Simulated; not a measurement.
## MgO (Periclase, Fm-3m): stress along the axis against strain, fitted and tested on a withheld row

The database entry behind the starting cell differs from later determinations by our own check (about 0.1 % long), so it need not match the best structure at ambient conditions.

System: MgO (Periclase, Fm-3m), 1 O and 1 Mg in the cell. From the study “MgO (Periclase, Fm-3m): modes against uniaxial strain along [001]”.

Method: DFT LDA, scalar-relativistic, plane waves, PAW; PAW set soft_1. Settings shared by all rows: cutoff 420 eV. The PAW files were made for PBE; the program adapts parts of them to the functional of the run, but their partial waves stay those of PBE, an approximation that was not tested in this session. Only the zone centre was solved, so an instability at another wavevector cannot show here.

Stress is positive in compression; energies are extrapolated to zero smearing, and E0 is that at rest; the edges not held and the atoms are relaxed in each cell.

The table, with one value held back:

| strain (%) | stress along the axis (GPa) |
| --- | --- |
| -4 | 14.30 |
| -3 | 10.09 |
| -2 | ? |
| -1 | 2.98 |
| 0 | -0.01 |
| 1 | -2.64 |
| 2 | -4.98 |
| 3 | -7.04 |
| 4 | -8.85 |

**Question.** Choose a law, fit it, and give the withheld stress along the axis (strain = -2 %).

**Law.** Hooke's law makes the stress proportional to the strain at first, and higher-order elasticity bends the line, so a cubic is fitted; stress is positive in compression. In symbols, σ = c0 + c1 x + c2 x² + c3 x³, x in %, with stress along the axis in GPa.

**Fit.** Least squares on 8 rows gives c0 = -0.0054998, c1 = -2.8054, c2 = 0.17052 and c3 = -0.005522.

| strain (%) | computed | fit | computed − fit |
| --- | --- | --- | --- |
| -4 | 14.30 | 14.298 | 0.002 |
| -3 | 10.09 | 10.094 | -0.004 |
| -1 | 2.98 | 2.976 | 0.004 |
| 0 | -0.01 | -0.005 | -0.005 |
| 1 | -2.64 | -2.646 | 0.006 |
| 2 | -4.98 | -4.978 | -0.002 |
| 3 | -7.04 | -7.036 | -0.004 |
| 4 | -8.85 | -8.852 | 0.002 |

The slope at zero strain gives a Young’s modulus of −100 c1 = 281 GPa along [001].

**Prediction.** At strain = -2 % the law predicts 6.332 GPa. The computed value is 6.33 GPa, within one unit of its last digit of the prediction. The row lies between fitted rows, so this is an interpolation. The miss is of the size of the rounding of the printed values.

Measured cost of this study's runs, whether or not they are used above (LDA, MgO, 2 atoms, cutoff 420 eV), all on 4 threads of Arm Neoverse V2, shared host:

| run | k-mesh | runs | wall time |
| --- | --- | --- | --- |
| cell relaxation | 10×10×10 | 1 | 1.9 s |
| cell relaxation | 12×12×12 | 9 | 0.71 to 3.6 s each |
| DFPT phonons | 12×12×12 | 9 | 3.5 to 14 s each |

[Hosts, paths, dates, database ids (printed as entryN), source tags and the programs' standing remarks are cut or masked in the printed files.]
